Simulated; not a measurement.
# H_i (bond centre, by O) (+1) in a 48-atom cell of LaOF (P4/nmm), part 2 of 2

Wanted: the geometry of H_i (bond centre, by O) at charge +1 in LaOF (P4/nmm), and the states that it brings. We take a cell of 48 host atoms with 1 H put in.

Plane-wave PAW DFT, r2SCAN; relaxation and single points of a defect supercell at fixed charge in a uniform background.

So far: The starting structure; Geometry, r2SCAN.

**3. Single point**

Level of this step: plane-wave PAW DFT, r2SCAN; single point of a charged defect supercell on the structure relaxed with r2SCAN.

The relaxed structure is kept and the sampling changed to a 2×2×2 shifted mesh. This run also reports how far each state near the gap is spread.

The sampling is now a 2×2×2 shifted mesh.

Contents of qp1.point/input.yaml:

```yaml
crystal:
  checkpoint: "../qp1.relax_smeared.run"
  host: checkpoint
total_charge: 1
basis:
  ecutwfc: 500
  xc_grid: 2
hamiltonian:
  xc: r2scan
kpoints:
  mp_grid: { grid: [2, 2, 2], shift: [0.5, 0.5, 0.5] }
scf:
  occupations: { method: fermi_dirac, width: 0.01 }
  max_iter: 80
output:
  forces: true
  eigenvalues: true
  charged_corrections:
    epsilon: [3.78, 3.78, 3.33]
    static_epsilon: [17.99, 17.99, 12.96]
    defect_position: [0.375, 0.5, 0.803926]
  eigenstates: { localisation: true }
  populations: true
  band_densities: [{ bands: [v1, v1] }, { bands: [c1, c1] }]
  write_density: true
  write_potential: true
  volumetric_format: npy
checkpoint:
  read: "../qp1.relax_smeared.run"
  write: "../qp1.point.run"
  compress: false
  write_wavefunctions: false
  write_every: 100000
```

Run with:

```
$ dft run input.yaml --threads 4 --pin off --max-ram 7536MiB --backend cpu --events-out ev --progress --plain --runs-dir out
```

Numbers of over 12 decimals in the logs are rounded to 6 here.

The program printed:

```text
[...]
crystal.checkpoint: the structure is that of <dir>, a `relax` run, at its step 14: its result, under r2scan at a charge of 1 e; 49 atoms read, 0 with a starting moment; crystal.structure_sha256 for this input is
La: projections on atomic orbitals take those of the free atom [Kr 4d10] 4f0 5s2 5p6 5d1 6s2, of charge +0.00 (hamiltonian.pseudopotentials.projection_atoms); the dataset's partial waves leave at most 1.9e-5 of an orbital's norm unspanned inside its sphere
[...]
Crystal: 49 atoms, lattice volume = 774.560 Å³
Basis set: ecut = 500 eV, 19643 PW (Γ), exchange–correlation on 120×120×180 points (8 copies of the dense FFT grid, shifted against one another)
Bands: 241, of which v1, the nominal top of the filled ones, is band 192 counted from 1 (191 counted from 0)
Symmetry: 1 space group operations
[...]
k-points: 4 of 8 (time reversal used)
[...]
SCF iter   8: F=-122425.246895 eV  HF=-122425.246895 eV  |F-HF|=5.22e-9  |Δ(HF+E_count)|=   2.66e-8  Δρ=1.46e-6  dr2=1.17e-8  dr2_τ=1.30e-9  ethr=2.60e-11  ⟨swp⟩=22.2  Hψ=8113  notcnv=0
SCF 1 converged in 8 iterations: F = -122425.246895 eV  dr2 = 1.17e-8
[...]
SCF converged after 8 iterations
Free energy (F): -122425.246895 eV
[...]
Internal energy: -122425.246895 eV  (E = F + TS)
E sigma→0 (E₀):  -122425.246895 eV
Fermi energy:    10.292651 eV
[...]
--- Forces (eV/Å), atoms counted from 1 ---
  atom   1  La    -0.00134099    -0.00201383    -0.03491457
  atom   2  La    -0.00136325     0.00607510     0.03797247
  [... 2 atoms left out ...]
  atom   5  F      0.00131030    -0.00062858     0.00054893
  [... 4 atoms left out ...]
  atom  10  O     -0.01089196    -0.01482925    -0.01266158
  [... 8 atoms left out ...]
  atom  19  La     0.04894909    -0.01456404    -0.04201951
  [... 1 atom left out ...]
  atom  21  O      0.00059867    -0.01000186    -0.04079691
  atom  22  O     -0.00706492     0.01187384     0.00807196
  [... 9 atoms left out ...]
  atom  32  La     0.00235176     0.04286512     0.08814054
  [... 9 atoms left out ...]
  atom  42  F     -0.00138926     0.00372685    -0.00730978
  [... 1 atom left out ...]
  atom  44  La     0.00163518    -0.03545446     0.07555522
  atom  45  O     -0.00068058     0.08677323    -0.05835943
  [... 3 atoms left out ...]
  atom  49  H      0.00112686    -0.06053754     0.02757041
  max |Σ_I F_I| component: 1.18e-2 eV/Å
[...]
F Makov-Payne    = n/a  (the rows are of the electrons' constant alone; dft place-levels tells what screens the charge)
[...]
--- Band table (eV) ---
[...]
[... further k-points left out ...]
--- Löwdin populations: 49 sites ---
  site symbol       q [e]
     0     La      9.8839
     1     La      9.8805
  [... 2 atoms left out ...]
     4      F      7.4704
  [... 4 atoms left out ...]
     9      O      6.6140
  [... 8 atoms left out ...]
    18     La      9.8754
  [... 1 atom left out ...]
    20      O      6.5475
    21      O      6.5881
  [... 9 atoms left out ...]
    31     La      9.8525
  [... 9 atoms left out ...]
    41      F      7.4892
  [... 1 atom left out ...]
    43     La      9.8342
    44      O      6.5963
  [... 3 atoms left out ...]
    48      H      0.6390
  spilling = 0.002171 (of n_electrons = 384.000000)
--- Band densities, each state counted as filled ---
  window                                       electrons  max residual (eV)  cut levels
  bands: [v1, v1]                               2.000000            9.7e-10           0
  bands: [c1, c1]                               2.000000             2.0e-4           0
```

Elapsed: 3.1 min, on 4 threads of AMD EPYC 7R43, shared host; peak memory 4.8 GiB.

Under r2SCAN at a 2×2×2 shifted mesh the largest force component on this structure is 0.09 eV/Å.

From eigenstates.tsv, first k-point; energies on the run's zero. The participation number counts the atoms that a state is spread over, of 49; bands count from 0.

```
spin  band  energy (eV)  occupation  participation  largest share on  share
both   186        7.540        2.00            9.1               O10   0.16
both   187        7.605        2.00            8.7                O9   0.17
both   188        7.721        2.00            9.9               O39   0.15
both   189        7.729        2.00            9.7               O28   0.14
both   190        7.740        2.00           10.8               O39   0.13
both   191        7.835        2.00            9.8                O4   0.13
both   192       12.750        0.00           20.8               H49   0.10
both   193       12.867        0.00           23.3              La44   0.08
both   194       12.918        0.00           31.3              La32   0.08
both   195       12.971        0.00           32.4              La32   0.07
both   196       13.010        0.00           27.3              La44   0.08
```

Under r2SCAN at the first k-point of a 2×2×2 shifted mesh, the highest filled state is spread over 10 of 49 atoms, and the lowest empty one, 4.92 eV above it, is spread over 21 of 49 atoms.

Valence electrons by atom (Löwdin), nearest atoms first, with the excess over far atoms of the same element, which can also hold differences between inequivalent host sites (the log counts sites from 0):

```
atom  distance from the centre (Å)  electrons  excess
 O45                          1.14      6.596   0.026
 H49                          1.32      0.639       -
La19                          1.36      9.875   0.001
 O10                          2.31      6.614   0.044
 O22                          2.35      6.588   0.018
 F42                          2.45      7.489   0.025
La44                          2.99      9.834  -0.041
 O21                          3.13      6.547  -0.022
```

Smooth density of the highest filled band in the ac plane at fractional y = 0.500, through the centre, with atoms of La and O and F within 0.45 Å of it.

Ten steps, logarithmic in the rise over the least value, from '_' (0.00 Å⁻³) to '@' (0.24 Å⁻³), each cell a mean:
```
______________________________________________
______________________________________________
______________________________________________
______________________________________________
______________________________________________
______________________________________________
______________________________________________
______________________________________________
______________________________________________
______________________________________________
______________________________________________
..__________________________________________..
______________________________________________
______....____....____________....__....______
______..::::::::..____..______::::::::::______
--::..__..::::..__..--==--::__..::::::....::--
##**==::________..==**%%##++::..______..--++##
@@%%++--________..==%%@@@@**--..______..==##@@
@@##++::________..==##@@@@++::________..--**%%
++==--..________..--++****==..__________::==++
::....____________..::::::..______________..::
______________________________________________
______________________________________________
______________________________________________
```
Columns run along a (8.2 Å), rows up along c (11.7 Å). Atoms in or near the plane, at fractional coordinates: La at (0.25, 0.36), O at (0.00, 0.25), F at (0.00, 0.00), La at (0.23, 0.86), O at (0.00, 0.75), F at (0.00, 0.50), La at (0.75, 0.36), O at (0.50, 0.25), F at (0.50, 0.00), La at (0.76, 0.86), O at (0.50, 0.76), F at (0.50, 0.51).

Smooth density of the lowest empty band in the ac plane at fractional y = 0.500, through the centre, with atoms of La and O and F within 0.45 Å of it.

Ten steps, logarithmic in the rise over the least value, from '0' (0.000 Å⁻³) to '9' (0.066 Å⁻³), each cell a mean:
```
31001221003751002220002
00123553100110124542100
01258996321111248996310
01258996311111248997320
12235664225774235664222
63112443126984123432125
42012222114762112221113
00122222223432222222110
01222222221111222222210
00122222210001122222210
00011111100000011111000
33000110003341000100013
22000000002121000000012
00000110000000001210000
00001331000000002320000
00001331000000012321000
00000220000000001210000
00000000000000000000000
00000000000000000000000
00000000000000000000000
00000000000000000000000
00000000000000000000000
10000000001210000000001
62000100003751000100004
```
Columns run along a (8.2 Å), rows up along c (11.7 Å). Atoms in or near the plane, at fractional coordinates: La at (0.25, 0.36), O at (0.00, 0.25), F at (0.00, 0.00), La at (0.23, 0.86), O at (0.00, 0.75), F at (0.00, 0.50), La at (0.75, 0.36), O at (0.50, 0.25), F at (0.50, 0.00), La at (0.76, 0.86), O at (0.50, 0.76), F at (0.50, 0.51).

Valence density in the ac plane at fractional y = 0.500, through the centre, with atoms of La and O and F within 0.45 Å of it. It is the smooth field of the valence electrons, not physical close to the nuclei.

Values in units of 1e0 e/Å³, 13 rows by 16 columns, each cell a mean:
```
3.2 0.8 0.4 0.7 0.7 0.3 0.4 2.9 4.0 0.8 0.3 0.6 0.8 0.5 0.5 2.3
0.2 0.3 1.3 1.5 1.5 1.1 0.3 0.2 0.2 0.2 0.8 1.6 1.5 1.5 0.6 0.2
2.6 0.9 0.8 1.2 1.1 0.6 0.5 2.3 3.0 0.9 0.5 1.0 1.2 0.9 0.7 2.0
3.8 1.1 0.2 0.1 0.1 0.1 0.4 2.7 3.5 0.9 0.1 0.1 0.1 0.1 0.5 2.9
0.2 0.1 0.0 0.0 0.0 0.0 0.1 0.1 0.1 0.1 0.0 0.0 0.0 0.0 0.1 0.2
1.4 0.4 0.1 0.0 0.0 0.0 0.2 1.3 1.7 0.4 0.1 0.0 0.0 0.0 0.2 1.0
7.4 1.4 0.1 0.1 0.1 0.1 0.5 5.1 7.2 1.2 0.1 0.1 0.1 0.1 0.6 5.1
0.5 0.2 0.6 1.2 1.3 0.9 0.3 0.3 0.4 0.2 0.6 1.2 1.3 0.9 0.3 0.4
0.5 0.4 1.0 1.5 1.5 1.3 0.4 0.4 0.5 0.3 1.0 1.6 1.5 1.3 0.4 0.4
4.9 1.4 0.3 0.5 0.6 0.4 0.7 3.8 4.9 1.3 0.3 0.5 0.6 0.4 0.7 3.7
1.3 0.4 0.1 0.0 0.0 0.1 0.2 1.0 1.3 0.4 0.1 0.0 0.0 0.1 0.2 1.0
0.2 0.1 0.0 0.0 0.0 0.0 0.1 0.1 0.2 0.1 0.0 0.0 0.0 0.0 0.1 0.2
5.8 1.1 0.1 0.0 0.0 0.1 0.4 3.6 5.1 0.9 0.1 0.0 0.0 0.1 0.5 4.0
```
Columns run along a (8.2 Å), rows up along c (11.7 Å). Atoms in or near the plane, at fractional coordinates: La at (0.25, 0.36), O at (0.00, 0.25), F at (0.00, 0.00), La at (0.23, 0.86), O at (0.00, 0.75), F at (0.00, 0.50), La at (0.75, 0.36), O at (0.50, 0.25), F at (0.50, 0.00), La at (0.76, 0.86), O at (0.50, 0.76), F at (0.50, 0.51).

From the caveats of place-levels on the r2SCAN run of this state at a 2×2×2 shifted mesh, each cut to its opening words:

- charge +1: it parts from the run at its places by a charge that spreads by about 2.8 Å along one vector (1.4 Å or more is wide), by its potential at epsilon [3.78, 3.78, [...]
- charge +1: its displacements don't fall off away from the defect: farther atoms stand 0.03 Å off the host's places

**4. Summary of results**

* charge: +1
* total moment: none, the run has no spin polarisation
* energy gained in the first finished relaxation of this state as set up: 16.04 eV, from the start as set up
* largest displacement from the places given at the start: 1.31 Å
* neighbours of H49: O 0.97, O 2.38, F 2.38, O 2.38, La 2.42, La 2.45, La 2.46 Å
* highest filled state at the first k-point: spread over 10 of 49 atoms
* lowest empty state at the first k-point: 4.92 eV above it, spread over 21 of 49 atoms

**Reading.** At charge +1 the cell relaxes by 16.04 eV from its start (a figure that depends in part on that start) in its first finished relaxation; after the last one (r2SCAN) atoms stand up to 1.31 Å from the places given at the start; at the first k-point the highest filled state is spread over 10 of 49 atoms and the lowest empty one lies 4.92 eV above it. place-levels (r2SCAN) holds charge +1 at 0 μB. The energy fell by 16.036 eV from the randomly displaced start; against the sites as typed, H49 ends farthest off, by 1.31 Å, once the mean shift is taken out. H49 ends 1.32 Å from where it was put, so the defect's name tells the start alone. Against a neutral run at the same places, place-levels reads the difference in charge as wide (2.75 Å where it is widest against the cell, wide from 1.41 Å); the carrier so read can be that of either run. Keep in mind: the images are only 8.2 Å apart; r2SCAN makes the gap too small and tends to spread out bound carriers; spin–orbit coupling, which can matter with heavy atoms, is left out.

[Logs are printed without paths, hosts, clocks, repeated set-up lines and the standing remarks that a program may print on its own settings, such as how far it seeks lower states.]

[Hosts, paths, dates, database ids (printed as entryN), source tags and the programs' standing remarks are cut or masked in the printed files.]

[A defect's name tells the site on which it was built; relaxed atoms can leave that site.]

[For some hosts the program warned that the k-mesh of the response run may be too coarse for force constants and the static dielectric constant; such warnings are not shown here.]
